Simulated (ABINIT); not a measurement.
**InAs (F-43m): zone-centre phonons**

Aim: the zone-centre modes of InAs (F-43m).

Main program and level: ABINIT 10.8.3; DFT LDA, scalar-relativistic, plane waves, HGH norm-conserving pseudopotentials.

The database entry behind the starting cell differs from later determinations by our own check (about 0.4 % short), so it need not match the best structure at ambient conditions.

**1. Set-up**

Symmetry: F-43m, No. 216, cubic system. Conventional cell: a = 6.036 Å, b = 6.036 Å, c = 6.036 Å, α = 90.00°, β = 90.00°, γ = 90.00°. Nearest to In lie 4 As at 2.61 Å. As has 4 In at 2.61 Å nearest. Farther neighbours are not listed.

As a file:

```cif
data_structure
_symmetry_space_group_name_H-M 'F-43m'
_symmetry_Int_Tables_number 216
_cell_length_a 6.0360
_cell_length_b 6.0360
_cell_length_c 6.0360
_cell_angle_alpha 90.000
_cell_angle_beta 90.000
_cell_angle_gamma 90.000
_cell_volume 219.91
loop_
_atom_site_label
_atom_site_type_symbol
_atom_site_symmetry_multiplicity
_atom_site_Wyckoff_symbol
_atom_site_fract_x
_atom_site_fract_y
_atom_site_fract_z
_atom_site_occupancy
In1 In 4 a 0.00000 0.00000 0.00000 1
As1 As 4 d 0.25000 0.25000 0.75000 1
```

**2. A first look**

A first run with smearing and empty bands tells whether the crystal has a gap, which decides between fixed occupations and smearing later on.

File probe.abi:

```
# ground state
tolvrs 1.0d-08
prtden 1
prtwf 1

# basis, mesh and filling
ecut 20.0
ixc 7
ngkpt 6 6 6
nshiftk 1
shiftk 0.0 0.0 0.0
istwfk *1
occopt 7
tsmear 0.005
nband 9
nstep 100
diemac 9.0
prtebands 0
prtgsr 0

# cell and atoms
acell 8.065533518 8.065533518 8.065533518
rprim 
    -0.7071067812 0.0 0.7071067812
    0.0 0.7071067812 0.7071067812
    -0.7071067812 0.7071067812 0.0
ntypat 2
znucl 49 33
natom 2
typat 1 2
xred 
    0.0 0.0 0.0
    0.25 0.25 0.25
pp_dirpath "./pseudo"
pseudos "In.hgh, As.hgh"
```

On the command line:

```sh
> OMP_NUM_THREADS=1 mpirun -n 4 abinit probe.abi > probe.log
```

Numbers of over 12 decimals in the logs are rounded to 6 here.

probe.abo, the main output file:

```text
[banners, grids, parts of the stress and lines that vanish by symmetry left out]
- input  file    -> probe.abi
- output file    -> probe.abo
- root for input  files -> probei
[...]
Symmetries : space group F-4 3 m (#216); Bravais cF (face-center cubic)
[...]
mpw =        1600          nfft =       46656          nkpt =          16
[...]
== DATASET  1 ==================================================================
[...]
cutoff_energies: {ecut:  20.0, pawecutdg:  -1.0, }
[...]
Exchange-correlation functional for the present dataset will be:
  LDA: Perdew-Wang 92 LSD fit to Ceperley-Alder data - ixc=7
[...]
ETOT  1  -8.448062    -8.448E+00 1.344E-02 4.423E+01
 ETOT  2  -8.457280    -9.218E-03 9.265E-05 3.580E+00
 ETOT  3  -8.457636    -3.564E-04 2.613E-05 2.293E-01
 ETOT  4  -8.457669    -3.311E-05 2.066E-06 7.067E-03
 ETOT  5  -8.457670    -5.984E-07 2.279E-06 4.924E-05
 ETOT  6  -8.457670    -3.637E-09 4.333E-07 1.786E-07
 ETOT  7  -8.457670    -1.214E-11 2.641E-06 4.033E-09
 At SCF step    7       vres2   =  4.03E-09 < tolvrs=  1.00E-08 =>converged.
[...]
sigma(1 1)=  1.11484842E-04  sigma(3 2)=  0.00000000E+00
  sigma(2 2)=  1.11484842E-04  sigma(3 1)=  0.00000000E+00
  sigma(3 3)=  1.11484842E-04  sigma(2 1)=  0.00000000E+00
[...]
convergence: {deltae: -1.214E-11, res2:  4.033E-09, residm:  2.641E-06, diffor: null, }
etotal    :  -8.45767009E+00
[...]
sigma(1 1)=  1.11484842E-04  sigma(3 2)=  0.00000000E+00
  sigma(2 2)=  1.11484842E-04  sigma(3 1)=  0.00000000E+00
  sigma(3 3)=  1.11484842E-04  sigma(2 1)=  0.00000000E+00
[...]
- sigma(1 1)=  3.27999730E+00  sigma(3 2)=  0.00000000E+00
- sigma(2 2)=  3.27999730E+00  sigma(3 1)=  0.00000000E+00
- sigma(3 3)=  3.27999730E+00  sigma(2 1)=  0.00000000E+00
[...]
fcart     -0.0000000000E+00 -0.0000000000E+00 -0.0000000000E+00
           strten      1.1148484218E-04  1.1148484218E-04  1.1148484218E-04
================================================================================

[key lines of the parts left out:]
pressure_GPa:  -3.2800E+00
```

Run time: 2.5 s. Hardware: 4 MPI ranks of Arm Neoverse V1, shared host.

Read from the output:

```yaml
volume_per_atom: 27.49 Å³
pressure: -3.280 GPa
gap_on_the_k_mesh: 0 eV
```

No gap opens on this mesh, so smearing is kept; the printed pressure holds the stress of the finite basis too.

**3. Relaxation**

The harmonic expansion needs vanishing forces, and a free crystal bears no stress, so cell and atoms are brought to rest. Stress is more sensitive to the basis than forces are: the last 3 Ha under the cutoff are smoothed with ecutsm, and the cutoff is raised above that of the later runs.

File relax.abi:

```
# relaxation
ionmov 2
optcell 2
dilatmx 1.08
ntime 40
tolmxf 1.0d-05
tolvrs 1.0d-14
prtwf 0
prtden 0
chksymtnons 0

# basis, mesh and filling
ecut 26.0
ecutsm 3.0
ixc 7
ngkpt 10 10 10
nshiftk 1
shiftk 0.0 0.0 0.0
istwfk *1
occopt 7
tsmear 0.01
nband 9
nstep 100
diemac 1000000.0
prtebands 0
prtgsr 0

# cell and atoms
acell 8.065533518 8.065533518 8.065533518
rprim 
    -0.7071067812 0.0 0.7071067812
    0.0 0.7071067812 0.7071067812
    -0.7071067812 0.7071067812 0.0
ntypat 2
znucl 49 33
natom 2
typat 1 2
xred 
    0.0 0.0 0.0
    0.25 0.25 0.25
pp_dirpath "./pseudo"
pseudos "In.hgh, As.hgh"
```

On the command line:

```sh
> OMP_NUM_THREADS=1 mpirun -n 4 abinit relax.abi > relax.log
```

relax.abo, the main output file:

```text
[banners, grids, parts of the stress and lines that vanish by symmetry left out]
- input  file    -> relax.abi
- output file    -> relax.abo
- root for input  files -> relaxi
[...]
Symmetries : space group F-4 3 m (#216); Bravais cF (face-center cubic)
[...]
mpw =        2986          nfft =       64000          nkpt =          47
[...]
== DATASET  1 ==================================================================
[...]
cutoff_energies: {ecut:  26.0, pawecutdg:  -1.0, }
[...]
Exchange-correlation functional for the present dataset will be:
  LDA: Perdew-Wang 92 LSD fit to Ceperley-Alder data - ixc=7
[...]
ETOT  1  -8.447137    -8.447E+00 1.602E-02 6.183E+01
 ETOT  2  -8.458508    -1.137E-02 3.227E-04 6.477E+00
 ETOT  3  -8.458959    -4.511E-04 9.255E-05 4.625E-01
 ETOT  4  -8.458995    -3.603E-05 3.203E-05 1.814E-02
 ETOT  5  -8.458996    -1.081E-06 4.495E-06 1.565E-04
[...]
At SCF step   11       vres2   =  8.65E-16 < tolvrs=  1.00E-14 =>converged.
[...]
sigma(1 1)=  1.07224240E-04  sigma(3 2)=  0.00000000E+00
  sigma(2 2)=  1.07224240E-04  sigma(3 1)=  0.00000000E+00
  sigma(3 3)=  1.07224240E-04  sigma(2 1)=  0.00000000E+00
[...]
convergence: {deltae: -4.281E-13, res2:  8.648E-16, residm:  6.178E-09, diffor: null, }
etotal    :  -8.45899601E+00
[...]
ETOT  1  -8.459307    -8.459E+00 8.960E-01 3.176E-01
[...]
At SCF step    9       vres2   =  1.82E-15 < tolvrs=  1.00E-14 =>converged.
[...]
sigma(1 1)=  9.14658589E-05  sigma(3 2)=  0.00000000E+00
  sigma(2 2)=  9.14658589E-05  sigma(3 1)=  0.00000000E+00
  sigma(3 3)=  9.14658589E-05  sigma(2 1)=  0.00000000E+00
[...]
convergence: {deltae: -4.974E-14, res2:  1.821E-15, residm:  3.550E-12, diffor: null, }
etotal    :  -8.45935082E+00
[...]
ETOT  1  -8.458999    -8.459E+00 9.489E-04 8.811E+00
[...]
At SCF step   10       vres2   =  1.62E-16 < tolvrs=  1.00E-14 =>converged.
[...]
sigma(1 1)= -9.33868064E-06  sigma(3 2)=  0.00000000E+00
  sigma(2 2)= -9.33868064E-06  sigma(3 1)=  0.00000000E+00
  sigma(3 3)= -9.33868064E-06  sigma(2 1)=  0.00000000E+00
[...]
convergence: {deltae:  2.629E-13, res2:  1.621E-16, residm:  4.160E-14, diffor: null, }
etotal    :  -8.46018008E+00
[...]
ETOT  1  -8.460178    -8.460E+00 1.357E-08 7.105E-02
[...]
At SCF step    9       vres2   =  4.22E-16 < tolvrs=  1.00E-14 =>converged.
[...]
sigma(1 1)=  6.65204410E-07  sigma(3 2)=  0.00000000E+00
  sigma(2 2)=  6.65204410E-07  sigma(3 1)=  0.00000000E+00
  sigma(3 3)=  6.65204410E-07  sigma(2 1)=  0.00000000E+00
[...]
convergence: {deltae: -3.926E-13, res2:  4.221E-16, residm:  1.260E-14, diffor: null, }
etotal    :  -8.46018721E+00
[...]
ETOT  1  -8.460187    -8.460E+00 1.170E-09 3.161E-04
[...]
ETOT  7  -8.460187    -1.776E-15 4.471E-15 4.395E-14
 ETOT  8  -8.460187    -2.967E-13 8.461E-17 1.862E-16
 At SCF step    8       vres2   =  1.86E-16 < tolvrs=  1.00E-14 =>converged.
[...]
sigma(1 1)=  4.24710643E-09  sigma(3 2)=  0.00000000E+00
  sigma(2 2)=  4.24710643E-09  sigma(3 1)=  0.00000000E+00
  sigma(3 3)=  4.24710643E-09  sigma(2 1)=  0.00000000E+00
[...]
convergence: {deltae: -2.967E-13, res2:  1.862E-16, residm:  8.461E-17, diffor: null, }
etotal    :  -8.46018725E+00
[...]
At Broyd/MD step   5, gradients are converged :
[...]
sigma(1 1)=  4.24710643E-09  sigma(3 2)=  0.00000000E+00
  sigma(2 2)=  4.24710643E-09  sigma(3 1)=  0.00000000E+00
  sigma(3 3)=  4.24710643E-09  sigma(2 1)=  0.00000000E+00
[...]
- sigma(1 1)=  1.24954185E-04  sigma(3 2)=  0.00000000E+00
- sigma(2 2)=  1.24954185E-04  sigma(3 1)=  0.00000000E+00
- sigma(3 3)=  1.24954185E-04  sigma(2 1)=  0.00000000E+00
[...]
fcart     -0.0000000000E+00 -0.0000000000E+00 -0.0000000000E+00
           strten      4.2471064289E-09  4.2471064289E-09  4.2471064291E-09
================================================================================

[key lines of the parts left out:]
pressure_GPa:  -1.2495E-04
Total energy (etotal) [Ha]= -8.46018724807618E+00
```

Wall time 49 s (4 MPI ranks); 3.3 min of CPU time.

The steps of the relaxation:

| step | energy less that of the first step (eV) | largest force (eV/Å) | volume (Å³) |
| --- | --- | --- | --- |
| 1 | 0.0000 | 0.0000 | 54.98 |
| 2 | -0.0097 | 0.0000 | 54.45 |
| 3 | -0.0322 | 0.0000 | 51.63 |
| 4 | -0.0324 | 0.0000 | 51.87 |
| 5 | -0.0324 | 0.0000 | 51.86 |

| conventional cell, symmetrised | before | after | change |
| --- | --- | --- | --- |
| a (Å) | 6.036 | 5.920 | -1.9 % |
| b (Å) | 6.036 | 5.920 | -1.9 % |
| c (Å) | 6.036 | 5.920 | -1.9 % |
| volume (Å³/atom) | 27.49 | 25.93 | -5.7 % |

The relaxed structure:

```cif
data_structure
_symmetry_space_group_name_H-M 'P 1'
_symmetry_Int_Tables_number 1
_cell_length_a 4.1858
_cell_length_b 4.1858
_cell_length_c 4.1858
_cell_angle_alpha 60.000
_cell_angle_beta 60.000
_cell_angle_gamma 60.000
_cell_volume 51.86
loop_
_atom_site_label
_atom_site_type_symbol
_atom_site_fract_x
_atom_site_fract_y
_atom_site_fract_z
_atom_site_occupancy
In1 In 0.00000 0.00000 0.00000 1
As2 As 0.25000 0.25000 0.25000 1
```

Numbers from this step:

| Quantity | Value |
| --- | --- |
| volume per atom | 25.93 Å³ |
| pressure | -1.25e-4 GPa |
| gap on the k-mesh | 0.2122 eV |

The volume changes by -5.7 % in this run and stands -5.7 % from the first cell.

**4. Self-consistent run for the response**

First-order wavefunctions inherit every error of the ground state, hence the very tight tolvrs. Smearing stays on, as the first look found no gap above 0.3 eV.

File gs.abi:

```
# ground state
tolvrs 1.0d-16
prtden 1
prtwf 1

# basis, mesh and filling
ecut 20.0
ixc 7
ngkpt 12 12 12
nshiftk 1
shiftk 0.0 0.0 0.0
istwfk *1
occopt 7
tsmear 0.01
nband 9
nstep 100
diemac 1000000.0
prtebands 0
prtgsr 0

# cell and atoms
acell 7.90996987 7.90996987 7.90996987
rprim 
    -0.7071067812 0.0 0.7071067812
    0.0 0.7071067812 0.7071067812
    -0.7071067812 0.7071067812 0.0
ntypat 2
znucl 49 33
natom 2
typat 1 2
xred 
    0.0 0.0 0.0
    0.25 0.25 0.25
pp_dirpath "./pseudo"
pseudos "In.hgh, As.hgh"
```

On the command line:

```sh
> OMP_NUM_THREADS=1 mpirun -n 4 abinit gs.abi > gs.log
```

gs.abo, the main output file:

```text
[banners, grids, parts of the stress and lines that vanish by symmetry left out]
- input  file    -> gs.abi
- output file    -> gs.abo
- root for input  files -> gsi
[...]
Symmetries : space group F-4 3 m (#216); Bravais cF (face-center cubic)
[...]
mpw =        1524          nfft =       32768          nkpt =          72
[...]
== DATASET  1 ==================================================================
[...]
cutoff_energies: {ecut:  20.0, pawecutdg:  -1.0, }
[...]
Exchange-correlation functional for the present dataset will be:
  LDA: Perdew-Wang 92 LSD fit to Ceperley-Alder data - ixc=7
[...]
ETOT  1  -8.449549    -8.450E+00 2.124E-02 3.145E+01
 ETOT  2  -8.459146    -9.597E-03 4.776E-04 3.253E+00
 ETOT  3  -8.459564    -4.176E-04 5.751E-05 1.627E-01
 ETOT  4  -8.459586    -2.253E-05 7.475E-05 5.563E-03
 ETOT  5  -8.459587    -6.909E-07 8.850E-06 4.951E-05
[...]
ETOT 11  -8.459587    -1.119E-13 5.241E-07 2.108E-16
 ETOT 12  -8.459587     2.949E-13 3.636E-07 4.464E-18
 At SCF step   12       vres2   =  4.46E-18 < tolvrs=  1.00E-16 =>converged.
[...]
sigma(1 1)=  7.45198840E-06  sigma(3 2)=  0.00000000E+00
  sigma(2 2)=  7.45198840E-06  sigma(3 1)=  0.00000000E+00
  sigma(3 3)=  7.45198840E-06  sigma(2 1)=  0.00000000E+00
[...]
convergence: {deltae:  2.949E-13, res2:  4.464E-18, residm:  3.636E-07, diffor: null, }
etotal    :  -8.45958681E+00
[...]
sigma(1 1)=  7.45198840E-06  sigma(3 2)=  0.00000000E+00
  sigma(2 2)=  7.45198840E-06  sigma(3 1)=  0.00000000E+00
  sigma(3 3)=  7.45198840E-06  sigma(2 1)=  0.00000000E+00
[...]
- sigma(1 1)=  2.19245068E-01  sigma(3 2)=  0.00000000E+00
- sigma(2 2)=  2.19245068E-01  sigma(3 1)=  0.00000000E+00
- sigma(3 3)=  2.19245068E-01  sigma(2 1)=  0.00000000E+00
[...]
fcart     -0.0000000000E+00 -0.0000000000E+00 -0.0000000000E+00
           strten      7.4519883963E-06  7.4519883963E-06  7.4519883963E-06
================================================================================

[key lines of the parts left out:]
pressure_GPa:  -2.1925E-01
```

Wall time 7.2 s (4 MPI ranks).

Numbers from this step:

| Property | Result |
| --- | --- |
| pressure | -0.2192 GPa |
| gap on the k-mesh | 0.2161 eV |

The cell stands at -0.22 GPa: the relaxation ran with a smoothed and higher cutoff and on another k mesh.

(Continued in part 2 of 3.)

[Host names and launcher messages were left out of these logs when they were recorded.]

[Logs are printed without paths, hosts, clocks, repeated set-up lines and the standing remarks that a program may print on its own settings, such as how far it seeks lower states.]

[Hosts, paths, dates, database ids (printed as entryN), source tags and the programs' standing remarks are cut or masked in the printed files.]
